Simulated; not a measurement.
# The substitutional impurity Y_Sc in MgSc2S4 (Fd-3m) at charge −1

Aim: the structure, spin and electronic states of Y_Sc in MgSc2S4 (Fd-3m) with charge −1. The model is a cell of 56 host atoms with 1 Sc taken out and 1 Y put in.

Main program and level: unnamed code; plane-wave PAW DFT, PBEsol; relaxation and single points of a defect supercell at fixed charge in a uniform background.

## (1) The structure

The cell holds 56 atoms: 8 Mg, 15 Sc, 1 Y and 32 S. Its edges and angles: a = 10.581 Å, b = 10.581 Å, c = 10.581 Å, α = 90.0°, β = 90.0°, γ = 90.0°. It derives from MgSc2S4 (space group Fd-3m). Nearest the centre at fractional (0.625, 0.375, 0.375): Y23 at 0.00 Å, S31 at 2.56 Å, S51 at 2.56 Å, S41 at 2.56 Å, S40 at 2.56 Å, S47 at 2.56 Å, S55 at 2.56 Å, Sc13 at 3.74 Å. The cell carries charge −1.

Screening for the image-charge correction: ε∞ = 6.61, ε0 = 15.67, from a response run on this crystal (DFPT, PBEsol) at that run's own cell.

The cell's shortest repeat is 10.6 Å.

The total moment is held at 1 μB.

## (2) Relaxation, PBEsol

Random displacements of about 0.05 Å break the site symmetry at the start, so that the relaxation can reach a distorted minimum if there is one. Forces are taken at one point at (¼, ¼, ¼). The cell holds 1 electron more than the neutral one, with a uniform background that keeps it neutral on the whole. The electron count is odd, so at least one spin is unpaired; this run locks the moment at 1 μB.

File qm1_M1.relax/input.yaml:

```yaml
crystal:
  lattice:
    - [10.58071308, 0.0, 0.0]
    - [0.0, 10.58071308, 0.0]
    - [0.0, 0.0, 10.58071308]
  atoms:
    - { symbol: Mg, position: [0.0, 0.0, 0.0] }
    - { symbol: Mg, position: [0.0, 0.5, 0.5] }
    - { symbol: Mg, position: [0.5, 0.0, 0.5] }
    - { symbol: Mg, position: [0.5, 0.5, 0.0] }
    - { symbol: Mg, position: [0.25, 0.25, 0.25] }
    - { symbol: Mg, position: [0.25, 0.75, 0.75] }
    - { symbol: Mg, position: [0.75, 0.25, 0.75] }
    - { symbol: Mg, position: [0.75, 0.75, 0.25] }
    - { symbol: Sc, position: [0.125, 0.125, 0.625] }
    - { symbol: Sc, position: [0.125, 0.625, 0.125] }
    - { symbol: Sc, position: [0.625, 0.125, 0.125] }
    - { symbol: Sc, position: [0.625, 0.625, 0.625] }
    - { symbol: Sc, position: [0.375, 0.375, 0.625] }
    - { symbol: Sc, position: [0.375, 0.875, 0.125] }
    - { symbol: Sc, position: [0.875, 0.375, 0.125] }
    - { symbol: Sc, position: [0.875, 0.875, 0.625] }
    - { symbol: Sc, position: [0.375, 0.125, 0.875] }
    - { symbol: Sc, position: [0.375, 0.625, 0.375] }
    - { symbol: Sc, position: [0.875, 0.125, 0.375] }
    - { symbol: Sc, position: [0.875, 0.625, 0.875] }
    - { symbol: Sc, position: [0.125, 0.375, 0.875] }
    - { symbol: Sc, position: [0.125, 0.875, 0.375] }
    - { symbol: Sc, position: [0.625, 0.375, 0.375] }
    - { symbol: Sc, position: [0.625, 0.875, 0.875] }
    - { symbol: S, position: [0.38308278, 0.11691722, 0.11691722] }
    - { symbol: S, position: [0.38308278, 0.61691722, 0.61691722] }
    - { symbol: S, position: [0.88308278, 0.11691722, 0.61691722] }
    - { symbol: S, position: [0.88308278, 0.61691722, 0.11691722] }
    - { symbol: S, position: [0.36691722, 0.36691722, 0.86691722] }
    - { symbol: S, position: [0.36691722, 0.86691722, 0.36691722] }
    - { symbol: S, position: [0.86691722, 0.36691722, 0.36691722] }
    - { symbol: S, position: [0.86691722, 0.86691722, 0.86691722] }
    - { symbol: S, position: [0.36691722, 0.13308278, 0.63308278] }
    - { symbol: S, position: [0.36691722, 0.63308278, 0.13308278] }
    - { symbol: S, position: [0.86691722, 0.13308278, 0.13308278] }
    - { symbol: S, position: [0.86691722, 0.63308278, 0.63308278] }
    - { symbol: S, position: [0.11691722, 0.11691722, 0.38308278] }
    - { symbol: S, position: [0.11691722, 0.61691722, 0.88308278] }
    - { symbol: S, position: [0.61691722, 0.11691722, 0.88308278] }
    - { symbol: S, position: [0.61691722, 0.61691722, 0.38308278] }
    - { symbol: S, position: [0.38308278, 0.38308278, 0.38308278] }
    - { symbol: S, position: [0.38308278, 0.88308278, 0.88308278] }
    - { symbol: S, position: [0.88308278, 0.38308278, 0.88308278] }
    - { symbol: S, position: [0.88308278, 0.88308278, 0.38308278] }
    - { symbol: S, position: [0.13308278, 0.36691722, 0.63308278] }
    - { symbol: S, position: [0.13308278, 0.86691722, 0.13308278] }
    - { symbol: S, position: [0.63308278, 0.36691722, 0.13308278] }
    - { symbol: S, position: [0.63308278, 0.86691722, 0.63308278] }
    - { symbol: S, position: [0.13308278, 0.13308278, 0.86691722] }
    - { symbol: S, position: [0.13308278, 0.63308278, 0.36691722] }
    - { symbol: S, position: [0.63308278, 0.13308278, 0.36691722] }
    - { symbol: S, position: [0.63308278, 0.63308278, 0.86691722] }
    - { symbol: S, position: [0.11691722, 0.38308278, 0.11691722] }
    - { symbol: S, position: [0.11691722, 0.88308278, 0.61691722] }
    - { symbol: S, position: [0.61691722, 0.38308278, 0.61691722] }
    - { symbol: S, position: [0.61691722, 0.88308278, 0.11691722] }
  supercell: [1, 1, 1]
  defects: [{ substitution: { at: 22, symbol: "Y" } }]
total_charge: -1
basis:
  ecutwfc: 420
  xc_grid: 2
hamiltonian:
  xc: pbesol
kpoints:
  mp_grid: { grid: [1, 1, 1], shift: [0.25, 0.25, 0.25] }
magnetization:
  spin_polarized: true
  initial_magnetization: 1
  spin_locking: { lock_magnetization: hard }
scf:
  occupations: { method: fixed }
  max_iter: 80
output:
  forces: true
  charged_corrections: { epsilon: 6.61, static_epsilon: 15.67 }
relax:
  f_tol: 0.02
  max_steps: 80
  random_displacement: { amplitude: 0.05, seed: 4171 }
checkpoint:
  write: "../qm1_M1.relax.run"
  compress: false
  write_wavefunctions: true
  write_every: 100000
```

Run with:

```
> dft run input.yaml --threads 4 --pin off --max-ram 7536MiB --backend cpu --events-out ev --progress --plain --runs-dir out
```

Numbers of over 12 decimals in the logs are rounded to 6 here.

The program printed:

```text
[... repeated set-up lines and file paths are left out, and long positions are rounded to six places ...]
Engine: dft, aarch64-unknown-linux-gnu
Pseudopotentials: kind: paw
Pseudopotential: Mg, paw, valence charge 10, recommended cutoff 420 eV (normal), Mg.paw
Pseudopotential: Sc, paw, valence charge 11, recommended cutoff 420 eV (normal), Sc.paw
Pseudopotential: Y, paw, valence charge 11, recommended cutoff 420 eV (normal), Y.paw
Pseudopotential: S, paw, valence charge 6, recommended cutoff 420 eV (normal), S.paw
Functional definition: PBEsol
  exchange = pbesol_x
  correlation = pbesol_c
Crystal: 56 atoms, lattice volume = 1184.527 Å³
Basis set: ecut = 420 eV, 23031 PW (Γ), exchange–correlation on 144×144×144 points (8 copies of the dense FFT grid, shifted against one another)
Bands: 281, of which v1, the nominal top of the filled ones, is band 225 counted from 1 (224 counted from 0)
Symmetry: 1 space group operations
k-points: 1
Non-local potential: Mg, projectors of the file, l = 0: 3, l = 1: 2, l = 2: 1
Non-local potential: Sc, projectors of the file, l = 0: 3, l = 1: 2, l = 2: 3, l = 3: 1
Non-local potential: Y, projectors of the file, l = 0: 3, l = 1: 2, l = 2: 2, l = 3: 1
Non-local potential: S, projectors of the file, l = 0: 2, l = 1: 2, l = 2: 2
PAW form: soft (Blöchl's): semilocal exchange-correlation on the pseudo side does not see the compensation charge
PAW frozen core: Mg, regenerated for the run's functional, and the local potential with it (the file was generated under x = pbe(κ = 0.804, μ = 0.219515), c = pbe(β = 0.066725))
PAW frozen core: Sc, regenerated for the run's functional, and the local potential with it (the file was generated under x = pbe(κ = 0.804, μ = 0.219515), c = pbe(β = 0.066725))
PAW frozen core: Y, regenerated for the run's functional, and the local potential with it (the file was generated under x = pbe(κ = 0.804, μ = 0.219515), c = pbe(β = 0.066725))
PAW frozen core: S, regenerated for the run's functional, and the local potential with it (the file was generated under x = pbe(κ = 0.804, μ = 0.219515), c = pbe(β = 0.066725))
PAW one-centre angular grid: Mg, 110 points (default); XC on 64 Gauss nodes
PAW one-centre angular grid: Sc, 590 points (default); XC on 64 Gauss nodes
PAW one-centre angular grid: Y, 590 points (default); XC on 64 Gauss nodes
PAW one-centre angular grid: S, 110 points (default); XC on 64 Gauss nodes
Initial density: superposition of atomic densities (chi_scale 0.1, normalization cell, long waves kept (reshape's long-wave potential 0.04 eV rms))
Starting moments: Σ|m| = 1 μB on 56 of 56 sites
Initial wavefunctions: pseudopotential atomic-orbital guess
Functional: x = pbesol(κ = 0.804, μ = 0.123457), c = pbesol(β = 0.046)
SCF iter   1: F=—  HF=-79179.842410 eV  |F-HF|=—  |Δ(HF+E_count)|=         —  Δρ=1.81e-2 (↑1.78e-2 ↓1.81e-2)  dr2=3.67e1  dr2_m=1.39e-2  M=1.000 μB ∫|m|=1.004 μB  β_m=0.30  ethr=3.10e-3  ⟨swp⟩=3.0  Hψ=1704  notcnv=0  defer=102
preconditioner: auto → Resta (q_TF=auto, 2.321 Å⁻¹)  ε∞=6.7  [insulator: Δε(μ)=0.006 eV  Ē_g=7.254 eV  n_scr=250 (ndim 8)  ℏωp=17.3 eV  f_vac=0.000  ε∞_Penn≈6.7]
spin=Collinear: Resta preconditioning applied to the charge; magnetization (m = ρ↑ − ρ↓) channel mixes plain (no charge-response kernel on spin).
SCF iter   2: F=—  HF=-79175.307778 eV  |F-HF|=—  |Δ(HF+E_count)|=    4.53e0  Δρ=1.24e-2 (↑1.20e-2 ↓1.24e-2)  dr2=1.58e1  dr2_m=6.59e-3  M=1.000 μB ∫|m|=1.005 μB  β_m=0.57  ethr=3.10e-3  ⟨swp⟩=2.5  Hψ=613  notcnv=0  defer=102
SCF iter   3: F=—  HF=-79172.298937 eV  |F-HF|=—  |Δ(HF+E_count)|=    3.01e0  Δρ=3.48e-3 (↑3.48e-3 ↓3.46e-3)  dr2=8.92e-1  dr2_m=6.03e-4  M=1.000 μB ∫|m|=1.050 μB  β_m=0.62  ethr=3.10e-3  ⟨swp⟩=2.5  Hψ=665  notcnv=0  defer=105
SCF iter   4: F=—  HF=-79172.244535 eV  |F-HF|=—  |Δ(HF+E_count)|=   5.44e-2  Δρ=1.37e-3 (↑1.37e-3 ↓1.36e-3)  dr2=1.29e-1  dr2_m=1.17e-4  M=1.000 μB ∫|m|=1.073 μB  β_m=0.81  ethr=1.99e-4  ⟨swp⟩=3.0  Hψ=661  notcnv=0  defer=108
SCF iter   5: F=—  HF=-79172.281310 eV  |F-HF|=—  |Δ(HF+E_count)|=   3.68e-2  Δρ=5.26e-4 (↑5.26e-4 ↓4.46e-4)  dr2=2.05e-2  dr2_m=7.38e-5  M=1.000 μB ∫|m|=1.086 μB  β_m=0.80  ethr=2.87e-5  ⟨swp⟩=2.5  Hψ=730  notcnv=0  defer=109
SCF iter   6: F=—  HF=-79172.286368 eV  |F-HF|=—  |Δ(HF+E_count)|=   5.06e-3  Δρ=2.45e-4 (↑2.45e-4 ↓2.13e-4)  dr2=4.03e-3  dr2_m=1.66e-5  M=1.000 μB ∫|m|=1.087 μB  β_m=0.87  ethr=4.58e-6  ⟨swp⟩=2.5  Hψ=968  notcnv=0  defer=109
SCF iter   7: F=—  HF=-79172.290095 eV  |F-HF|=—  |Δ(HF+E_count)|=   3.73e-3  Δρ=7.95e-5 (↑7.95e-5 ↓7.31e-5)  dr2=4.46e-4  dr2_m=1.43e-6  M=1.000 μB ∫|m|=1.087 μB  β_m=0.87  ethr=8.97e-7  ⟨swp⟩=2.0  Hψ=893  notcnv=0  defer=109
SCF iter   8: F=—  HF=-79172.290446 eV  |F-HF|=—  |Δ(HF+E_count)|=   3.51e-4  Δρ=3.67e-5 (↑3.67e-5 ↓2.79e-5)  dr2=8.87e-5  dr2_m=7.01e-7  M=1.000 μB ∫|m|=1.086 μB  β_m=0.84  ethr=9.93e-8  ⟨swp⟩=2.5  Hψ=891  notcnv=0  defer=109
SCF iter   9: F=—  HF=-79172.290475 eV  |F-HF|=—  |Δ(HF+E_count)|=   2.93e-5  Δρ=1.19e-5 (↑1.19e-5 ↓1.02e-5)  dr2=8.29e-6  dr2_m=6.79e-8  M=1.000 μB ∫|m|=1.086 μB  β_m=0.84  ethr=2.23e-9  ⟨swp⟩=2.5  Hψ=1882  notcnv=0
SCF iter  10: F=-79172.290480 eV  HF=-79172.290480 eV  |F-HF|=5.46e-7  |Δ(HF+E_count)|=   4.27e-6  Δρ=3.62e-6 (↑3.62e-6 ↓3.37e-6)  dr2=6.75e-7  dr2_m=4.65e-9  M=1.000 μB ∫|m|=1.086 μB  ethr=1.85e-9  ⟨swp⟩=3.5  Hψ=1369  notcnv=0
SCF 1 converged in 10 iterations: F = -79172.290480 eV  dr2 = 6.75e-7
  greatest PAW one-centre occupation: 1.000 electrons in one spin orbital (limit 2), on the Mg atom at site 1 (counted from 0), in its partial waves of l = 0
relax step   1: F+E_penalty+E_count = -79172.29048028 eV  Δ(F+E_penalty+E_count) = +0.000e0 eV  max|allowed force component| = 1.981e0 eV/Å  Δτ_max = 0.0000 Å  (10 SCF iters, dr2 threshold 1.00e-5 eV, accepted)
[... the SCF cycles and remarks between the steps are left out from here to the last step ...]
relax step   2: F+E_penalty+E_count = -79173.14302706 eV  Δ(F+E_penalty+E_count) = -8.525e-1 eV  max|allowed force component| = 3.491e-1 eV/Å  Δτ_max = 0.1984 Å  (6 SCF iters, dr2 threshold 1.00e-4 eV, accepted)
relax step   3: F+E_penalty+E_count = -79173.24629444 eV  Δ(F+E_penalty+E_count) = -1.033e-1 eV  max|allowed force component| = 5.979e-2 eV/Å  Δτ_max = 0.0585 Å  (6 SCF iters, dr2 threshold 7.62e-6 eV, accepted)
SCF iter   1: F=—  HF=-79173.246697 eV  |F-HF|=—  |Δ(HF+E_count)|=         —  Δρ=1.54e-4 (↑1.53e-4 ↓1.54e-4)  dr2=1.26e-3  dr2_m=4.24e-6  M=1.000 μB ∫|m|=1.085 μB  β_m=0.30  ethr=2.89e-6  ⟨swp⟩=5.0  Hψ=1032  notcnv=0  defer=109
SCF iter   2: F=—  HF=-79173.246572 eV  |F-HF|=—  |Δ(HF+E_count)|=   1.25e-4  Δρ=1.09e-4 (↑1.05e-4 ↓1.09e-4)  dr2=5.08e-4  dr2_m=1.64e-6  M=1.000 μB ∫|m|=1.085 μB  β_m=0.57  ethr=2.82e-7  ⟨swp⟩=1.0  Hψ=600  notcnv=0  defer=108
SCF iter   3: F=—  HF=-79173.246495 eV  |F-HF|=—  |Δ(HF+E_count)|=   7.71e-5  Δρ=2.43e-5 (↑2.40e-5 ↓2.43e-5)  dr2=2.26e-5  dr2_m=9.91e-8  M=1.000 μB ∫|m|=1.085 μB  β_m=0.63  ethr=1.13e-7  ⟨swp⟩=2.0  Hψ=653  notcnv=0  defer=102
SCF iter   4: F=—  HF=-79173.247436 eV  |F-HF|=—  |Δ(HF+E_count)|=   9.41e-4  Δρ=6.89e-6 (↑6.89e-6 ↓6.82e-6)  dr2=3.19e-6  dr2_m=6.12e-9  M=1.000 μB ∫|m|=1.085 μB  β_m=0.78  ethr=5.04e-9  ⟨swp⟩=2.0  Hψ=820  notcnv=0  defer=102
SCF iter   5: F=—  HF=-79173.247437 eV  |F-HF|=—  |Δ(HF+E_count)|=   1.06e-6  Δρ=2.24e-6 (↑2.24e-6 ↓2.03e-6)  dr2=4.53e-7  dr2_m=1.12e-9  M=1.000 μB ∫|m|=1.085 μB  β_m=0.87  ethr=7.11e-10  ⟨swp⟩=2.0  Hψ=721  notcnv=0  defer=102
SCF iter   6: F=—  HF=-79173.247437 eV  |F-HF|=—  |Δ(HF+E_count)|=   1.20e-7  Δρ=1.32e-6 (↑1.32e-6 ↓1.07e-6)  dr2=1.44e-7  dr2_m=5.00e-10  M=1.000 μB ∫|m|=1.085 μB  β_m=0.82  ethr=2.23e-11  ⟨swp⟩=4.0  Hψ=1555  notcnv=0
SCF iter   7: F=-79173.247437 eV  HF=-79173.247437 eV  |F-HF|=2.04e-10  |Δ(HF+E_count)|=   6.80e-9  Δρ=3.79e-7 (↑3.79e-7 ↓3.40e-7)  dr2=1.17e-8  dr2_m=3.87e-11  M=1.000 μB ∫|m|=1.085 μB  ethr=2.23e-11  ⟨swp⟩=3.5  Hψ=1379  notcnv=0
SCF 4 converged in 7 iterations: F = -79173.247437 eV  dr2 = 1.17e-8
relax step   4: F+E_penalty+E_count = -79173.24743722 eV  Δ(F+E_penalty+E_count) = -1.143e-3 eV  max|allowed force component| = 6.197e-3 eV/Å  Δτ_max = 0.0085 Å  (7 SCF iters, accepted)
NSCF: frozen V_eff on 1 k-points
the band table was solved once a step of the walk had ended and its energy, with any forces and stress, was formed, with the checks that follow a solve (2419 applications of the Hamiltonian). They found nothing against the state; [...]
SCF converged after 7 iterations
Stability checked in part: among states of this total moment the steps that led to this state did not find it unstable. No probe was made; neither looks for a lower state of another moment (fixed_total_moment; see scf.lower_state_search)
Magnetization: 1.0000 μB (225.0000 up, 224.0000 down)
Absolute magnetization: 1.0860 μB (∫|ρ↑−ρ↓|, with the PAW one-centre terms)
Spin contamination: 0.0004 ħ² per cell (⟨S²⟩ above its minimum at these occupations)
Per-site moments (μB) at R_I (Å): [(0.00819011, 1.001055), (0.00732538, 1.001644), (0.00725338, 1.000898), [... 53 left out ...]
Free energy (F): -79173.247437 eV
Harris-Foulkes:  -79173.247437 eV  (|F-HF|=2.04e-10)
Internal energy: -79173.247437 eV  (E = F + TS)
E sigma→0 (E₀):  -79173.247437 eV
Fermi energy:    7.839536 (↑ 7.839536, ↓ 5.875639) eV
--- Per-component energies (eV) ---
  E_band       = -5715.111290
  E_kinetic    = 8308.464146
  E_local      = -33084.475985  (includes V_loc(G=0)·N_el)
  E_nonlocal   = 2950.414487
  E_hartree    = 11771.294106
  E_xc         = -5078.515097
  E_vxc        = -5287.191047  (∫ρ·V_xc dr)
  E_paw        = -37685.115115  (= ΣΔE_a)
  E_vpaw       = -2144.911026  (= ΣTr[D̂ρ^β])
  E_aug_tail   = 0.000181  (compensation charges beyond the density's cutoff)
  E_ewald      = -26359.851584
  E_core_change = 4.537424  (= ΣΔE_core)
  E_smearing   = -0.000000  (= −TS)
  E_closure    = -0.000000  (closes the sum)
  E_deformation_potential = -13.598939  (in the stress; not in F)
  Σ components = -79173.247437   (vs F -79173.247437, Δ=0.00e0)
--- Forces (eV/Å), atoms counted from 1 ---
  atom   1  Mg    -0.00200460     0.00127670    -0.00168922
  atom   2  Mg     0.00114367     0.00021491     0.00257467
  [... 8 atoms left out ...]
  atom  11  Sc    -0.00071929     0.00071624    -0.00010007
  [... 1 atom left out ...]
  atom  13  Sc    -0.00230590    -0.00098319     0.00167395
  [... 4 atoms left out ...]
  atom  18  Sc    -0.00035430     0.00009890    -0.00083426
  [... 4 atoms left out ...]
  atom  23  Y     -0.00151554     0.00124287    -0.00322840
  [... 7 atoms left out ...]
  atom  31  S      0.00402180     0.00150161     0.00035957
  [... 8 atoms left out ...]
  atom  40  S      0.00324714    -0.00449570    -0.00209119
  atom  41  S     -0.00486664     0.00151549    -0.00179474
  [... 5 atoms left out ...]
  atom  47  S     -0.00122046     0.00028179    -0.00147692
  [... 3 atoms left out ...]
  atom  51  S     -0.00375447     0.00369860     0.00017284
  [... 3 atoms left out ...]
  atom  55  S      0.00460745    -0.00014943     0.00073230
  [... 1 atom left out ...]
  max |Σ_I F_I| component: 1.42e-5 eV/Å
--- Charged-cell corrections in eV (Makov–Payne, q = -1.000 e, ε = 15.670) ---
  F (periodic)     = -79173.247437  (uncorrected; the corrections below are reported, never added to it)
  E_corr1          = +0.123209  (monopole, q²α_M/2εL)
  F Makov-Payne    = -79173.124228  (F + E_corr1; no measured alignment; for a localised charge, not one spread in a band: unchecked)
  no potential alignment in this run, which stands beside a crystal: run the host's input off dft write-host-input, and read the two finished runs by dft place-levels (neither reads a slab, a wire or a sheet, whose cell leaves a vacuum)
--- Band table (eV) ---
  k-point 0 ↑: bands = ["-68.3262", "-68.3261", "-68.3228", "-68.3219", [... 273 left out ...] "10.2405", "10.2423", "10.3182", "10.3987"]
  k-point 0 ↓: bands = ["-68.3226", "-68.3226", "-68.3193", "-68.3184", [... 273 left out ...] "10.2612", "10.2640", "10.3432", "10.4166"]
--- Relaxed structure (4 steps of the walk, 4 accepted, 0 SCFs on fresh bases) ---
  F+E_penalty+E_count = -79173.24743722 eV   max|allowed force component| = 6.197e-3 eV/Å
  atoms:
    - { symbol: Mg, position: [0.001921, -0.001678, -0.001389] }
    - { symbol: Mg, position: [0.001259, 0.500725, 0.500935] }
    [... 8 atoms left out ...]
    - { symbol: Sc, position: [0.627068, 0.121335, 0.121575] }
    [... 1 atom left out ...]
    - { symbol: Sc, position: [0.372551, 0.376296, 0.627947] }
    [... 4 atoms left out ...]
    - { symbol: Sc, position: [0.372546, 0.627691, 0.376627] }
    [... 4 atoms left out ...]
    - { symbol: Y, position: [0.625460, 0.374595, 0.374962] }
    [... 7 atoms left out ...]
    - { symbol: S, position: [0.878521, 0.363572, 0.363848] }
    [... 8 atoms left out ...]
    - { symbol: S, position: [0.614423, 0.627550, 0.386083] }
    - { symbol: S, position: [0.372366, 0.385533, 0.385840] }
    [... 5 atoms left out ...]
    - { symbol: S, position: [0.636272, 0.363428, 0.122073] }
    [... 3 atoms left out ...]
    - { symbol: S, position: [0.636355, 0.121676, 0.363662] }
    [... 3 atoms left out ...]
    - { symbol: S, position: [0.614403, 0.385825, 0.627768] }
    [... 1 atom left out ...]
```

It took 2.1 min on 4 threads of Arm Neoverse V1, shared host; peak memory 3.5 GiB.

Step by step:

```
step  energy less that of the first step (eV)  largest force component (eV/Å)
   1                                   0.0000                          1.9814
   2                                  -0.8525                          0.3491
   3                                  -0.9558                          0.0598
   4                                  -0.9570                          0.0062
```

The atoms that moved most (Å, from the sites as typed, ahead of the random displacement, the mean shift of all atoms taken out):

```
atom      dx      dy      dz  length
 S31   0.119  -0.031  -0.031   0.127
 S40  -0.030   0.117   0.033   0.125
 S41  -0.117   0.030   0.031   0.125
 S51   0.031  -0.116  -0.033   0.125
 S55  -0.030   0.033   0.116   0.125
 S47   0.030  -0.033  -0.115   0.123
Sc12  -0.019   0.035   0.035   0.053
Sc11   0.018  -0.035  -0.035   0.052
```

The largest force component ends at 0.0062 eV/Å, within the tolerance of 0.02 eV/Å. The energy fell by 0.96 eV, counted from the randomly displaced start.

Neighbours of Y23 at the end:

```
atom  distance (Å)
 S55         2.680
 S47         2.681
 S51         2.681
 S40         2.682
 S31         2.683
 S41         2.683
Sc19         3.785
Sc13         3.785
Sc15         3.785
Sc18         3.786
Sc12         3.790
Sc11         3.791
```

[end of part 1 of 3]

[Logs are printed without paths, hosts, clocks, repeated set-up lines and the standing remarks that a program may print on its own settings, such as how far it seeks lower states.]

[Hosts, paths, dates, database ids (printed as entryN), source tags and the programs' standing remarks are cut or masked in the printed files.]

[A defect's name tells the site on which it was built; relaxed atoms can leave that site.]

[For some hosts the program warned that the k-mesh of the response run may be too coarse for force constants and the static dielectric constant; such warnings are not shown here.]
